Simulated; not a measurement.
# Collinear magnetic orders of CrPdO2, part 2 of 2

Does CrPdO2 prefer parallel or opposed moments?

Plane-wave spin-polarised DFT; first run at PBEsol; each input names its own settings.

So far, largest site moment (μB): step 2 (run 1 (ferro +)) 2.27; step 3 (order 2, typed as antiferro q=(1/2,1/2,1/2) +−) 2.26.

In doubt: couplings from runs with rigid moments are approximate, which bears on exchange couplings and what follows from them.

**4. Start 3: antiferro q=(0,1/2,1/2) +−**

Level of this step: PBEsol; plane-wave spin-polarised DFT, collinear, default PAW files, self-consistent single point.

The density is converged from the given moments; the state reached depends on that start.

This order needs a doubled cell of 8 atoms.

This run holds the same structure in another cell (a 12.510 → 6.255 Å, b 12.158 → 12.510 Å, α 13.9 → 13.6°, β 13.6 → 23.8°, γ 13.6 → 27.2°).

The input, input.yaml:

```yaml
crystal:
  lattice:
    - [1.4720562901, 0.8498920953, 6.0193976397]
    - [-2.9441125802, 1.6997841906, 12.0387952794]
    - [-1.4720562901, -0.8498920954, 12.0387952794]
  atoms:
    - { symbol: Cr, position: [0.5, 0.0, 0.5], spin: 3.0 }
    - { symbol: Cr, position: [0.5, 0.5, 0.5], spin: -3.0 }
    - { symbol: Pd, position: [0.0, 0.0, 0.0] }
    - { symbol: Pd, position: [0.0, 0.5, 0.0] }
    - { symbol: O, position: [0.88867409, 0.0, 0.88867409] }
    - { symbol: O, position: [0.88867409, 0.5, 0.88867409] }
    - { symbol: O, position: [0.11132591, 0.0, 0.11132591] }
    - { symbol: O, position: [0.11132591, 0.5, 0.11132591] }
magnetization:
  spin_polarized: true
kpoints:
  mp_grid: { grid: [10, 5, 10] }
hamiltonian:
  xc: pbesol
scf:
  occupations: { method: fermi_dirac, width: 0.1 }
  lower_state_search: "off"
checkpoint:
  write: ground.run
  compress: false
  write_wavefunctions: false
  write_every: 100000
```

The run is started by

```bash
$ dft run input.yaml --threads 2 --pin off --max-ram 5120MiB --backend cpu --events-out ev --progress --plain --runs-dir out
```

Numbers of over 12 decimals in the logs are rounded to 6 here.

What it wrote:

```text
[...]
Crystal: 8 atoms, lattice volume = 90.370 Å³
Basis set: ecut = 420 eV, 1759 PW (Γ), FFT grids on a1, a2−a3, −2a1+a3
Bands: 57, of which v1, the nominal top of the filled ones, is band 44 counted from 1 (43 counted from 0)
Symmetry: 4 space group operations
[...]
k-points: 156 of 500
[...]
Starting moments: Σ|m| = 6 μB on 2 of 8 sites
[...]
Per-site moments (μB) at R_I (Å): [(2.209150, 0.813365), (-2.209150, 0.813365), (-0.016969, 0.829267), (0.016969, 0.829267), (-0.00172114, 0.813365), (0.00172114, 0.813365), (-0.00172114, 0.813365), (0.00172114, 0.813365)]
Free energy (F): -22755.863564 eV
[...]
Internal energy: -22755.774974 eV  (E = F + TS)
E sigma→0 (E₀):  -22755.819269 eV
Entropy (-TS):   -0.088590 eV (-11.074 meV/atom)
Fermi energy:    13.632792 eV
[...]
[key lines of the parts left out:]
SCF converged after 13 iterations
Magnetization: 0.0000 μB (44.0000 up, 44.0000 down)
```

The job ended after 22 s (2 threads of Arm Neoverse V2, shared host; peak memory 1 GiB; 43 s of CPU time).

Site moment by atom:

| atom | site moment (μB) |
| --- | --- |
| Cr1 | 2.21 |
| Cr2 | -2.21 |
| Pd3 | -0.02 |
| Pd4 | 0.02 |
| O5 | 0.00 |
| O6 | 0.00 |
| O7 | 0.00 |
| O8 | 0.00 |

The run ends antiferromagnetic, with moments up to 2.21 μB, 9.90 meV an atom below the first run in free energy.

**5. Start 4: antiferro q=(0,0,1/2) +−**

This order needs a doubled cell of 8 atoms.

This run holds the same structure in another cell (b 12.510 → 6.255 Å, c 12.158 → 12.510 Å, α 13.6 → 27.2°, β 23.8 → 27.2°).

input.yaml, the sections that differ from step 4:

```yaml
crystal:
  lattice:
    - [1.4720562901, 0.8498920953, 6.0193976397]
    - [-1.4720562901, 0.8498920953, 6.0193976397]
    - [0.0, -3.3995683814, 12.0387952794]
  atoms:
    - { symbol: Cr, position: [0.5, 0.5, 0.25], spin: 3.0 }
    - { symbol: Cr, position: [0.5, 0.5, 0.75], spin: -3.0 }
    - { symbol: Pd, position: [0.0, 0.0, 0.0] }
    - { symbol: Pd, position: [0.0, 0.0, 0.5] }
    - { symbol: O, position: [0.88867409, 0.88867409, 0.444337045] }
    - { symbol: O, position: [0.88867409, 0.88867409, 0.944337045] }
    - { symbol: O, position: [0.11132591, 0.11132591, 0.055662955] }
    - { symbol: O, position: [0.11132591, 0.11132591, 0.555662955] }
kpoints:
  mp_grid: { grid: [10, 10, 5] }
# magnetization, hamiltonian, scf, checkpoint: as in step 4
```

What it wrote:

```text
[...]
Crystal: 8 atoms, lattice volume = 90.370 Å³
Basis set: ecut = 420 eV, 1759 PW (Γ), FFT grids on a1−a2, a2, −a1−a2+a3
Bands: 57, of which v1, the nominal top of the filled ones, is band 44 counted from 1 (43 counted from 0)
Symmetry: 4 space group operations
[...]
k-points: 141 of 500
[...]
Starting moments: Σ|m| = 6 μB on 2 of 8 sites
[...]
Per-site moments (μB) at R_I (Å): [(2.204774, 0.813365), (-2.204774, 0.813365), (-3.07724291598677e-17, 0.829267), (3.286041159918447e-17, 0.829267), (-0.00545363, 0.813365), (0.00545363, 0.813365), (-0.00545363, 0.813365), (0.00545363, 0.813365)]
Free energy (F): -22755.876530 eV
[...]
Internal energy: -22755.792388 eV  (E = F + TS)
E sigma→0 (E₀):  -22755.834459 eV
Entropy (-TS):   -0.084142 eV (-10.518 meV/atom)
Fermi energy:    13.631054 eV
[...]
[key lines of the parts left out:]
SCF converged after 12 iterations
Magnetization: 0.0000 μB (44.0000 up, 44.0000 down)
```

The job ended after 18 s (2 threads; peak memory 0.97 GiB).

The run ends antiferromagnetic, with moments up to 2.20 μB, 11.5 meV an atom below the first run in free energy.

**6. Ranking**

Lowest of the starts tried; no proof of the ground state. Ranking, by row:

| typed order | final state | order kept | energy over the lowest (meV an atom) | energy (meV a magnetic atom) | largest moment (μB) | net moment (μB a cell) | atoms |
| --- | --- | --- | --- | --- | --- | --- | --- |
| antiferro q=(0,0,1/2) +- | antiferromagnetic | yes | 0 | 0 | 2.205 | 0 | 8 |
| antiferro q=(0,1/2,1/2) +- | antiferromagnetic | yes | 1.621 | 6.483 | 2.209 | 0 | 8 |
| antiferro q=(1/2,1/2,1/2) +- | antiferromagnetic | yes | 9.158 | 36.63 | 2.264 | 0 | 8 |
| ferro + | ferromagnetic | yes | 11.52 | 46.09 | 2.274 | 2.766 | 4 |

**7. Do the couplings give these energies?**

Couplings from a run on the lowest state (rigid moments), the nearest shells, then any above a tenth of the largest J:

| pair | distance (Å) | mean J (meV) | range within the shell (meV) |
| --- | --- | --- | --- |
| Cr–Cr | 2.94 | -3.56 | 0.015 |
| Cr–Cr | 5.10 | -0.0501 | 0.13 |
| Cr–Cr | 5.89 | -0.0800 | 0.081 |
| Cr–Cr | 6.25 | 0.0555 | 0.14 |
| Cr–Cr | 6.91 | -0.561 | 0.14 |
| Cr–Cr | 7.51 | 0.0382 | 0.089 |
| Cr–Cr | 7.79 | 0.0129 | 0.059 |
| Cr–Cr | 8.59 | -0.0906 | 0 |

With E = −Σ J e·e over ordered pairs, summed pair by pair out to 11.78 Å, the orders cost (meV a magnetic atom):

| typed order | self-consistent | from the couplings |
| --- | --- | --- |
| antiferro q=(0,0,1/2) +- | 0.0 | 0.0 |
| antiferro q=(0,1/2,1/2) +- | 6.5 | 6.4 |
| antiferro q=(1/2,1/2,1/2) +- | 36.6 | 28.1 |
| ferro + | 46.1 | 35.0 |

**8. Results**

```yaml
lowest_state_found: antiferromagnetic (typed antiferro q=(0,0,1/2) +−)
largest_site_moment_in_that_state: 2.20 μB
net_moment_a_cell_in_that_state: 0 μB
next_state: antiferromagnetic, 6.48 meV a magnetic atom higher
```

In words: Of the runs that finished, the antiferromagnetic state from the start «antiferro q=(0,0,1/2) +−» lies lowest, with moments up to 2.20 μB, 6.5 meV a magnetic atom below the next, another antiferromagnetic state. The moments on Cr change by no more than 4 % between the orders, so they keep their size. A coupling run on the lowest state with moments reads a negative rotation (-2.3 meV a cell at q = (0.30, -0.30, 0.00) of its cell, a point of a coarse mesh), so another order, collinear or not, may lie lower; for orders in the ranking the self-consistent energies outweigh this reading. The couplings rank the orders as the self-consistent runs do; the largest miss is 11.1 meV, on an order at 46.1 meV. These are free energies at a smearing of 0.1 eV; extrapolated to zero width the step to the next state is 7.60 meV a magnetic atom.

To bear in mind: Only free energies at a smearing of 0.1 eV are compared; with states at the Fermi level the differences shift at zero width. Only 4 distinct collinear end states were compared; further patterns, canted and longer-period orders are not in the ranking. Computed site moments are spin alone, inside a sphere; measured ones hold the orbital part as well. The cell is a computed entry of a database, at its computed volume; whether it is the phase that this substance takes at low temperature was not checked, so the results belong to this structure alone. The program's own search for lower states was off in the run that this rests on. This state has no gap, for one spin at least. Whether the real crystal is a metal was not checked: correlation or a distortion that this level or cell lacks can open a gap in such compounds.

Calculation against experiment:

| quantity | measured | PBEsol |
| --- | --- | --- |
| moment (Cr) (μB) | 2.2 | 2.20 (+0.2 %) |

Measured values from arxiv:1403.2804 (2014).

How well it matches: The moment is off by +0.2 %. No cell relaxation is part of this session.

[Logs and program files are shortened in this print: banners, set-up blocks, solver, clock and traceback lines can be left out without a mark of their own.]

[Logs are printed without paths, hosts, clocks, repeated set-up lines and the standing remarks that a program may print on its own settings, such as how far it seeks lower states.]

[Hosts, paths, dates, database ids (printed as entryN), source tags and the programs' standing remarks are cut or masked in the printed files.]

[Where a cell is said to come from a database of computed structures, the database is the Materials Project.]
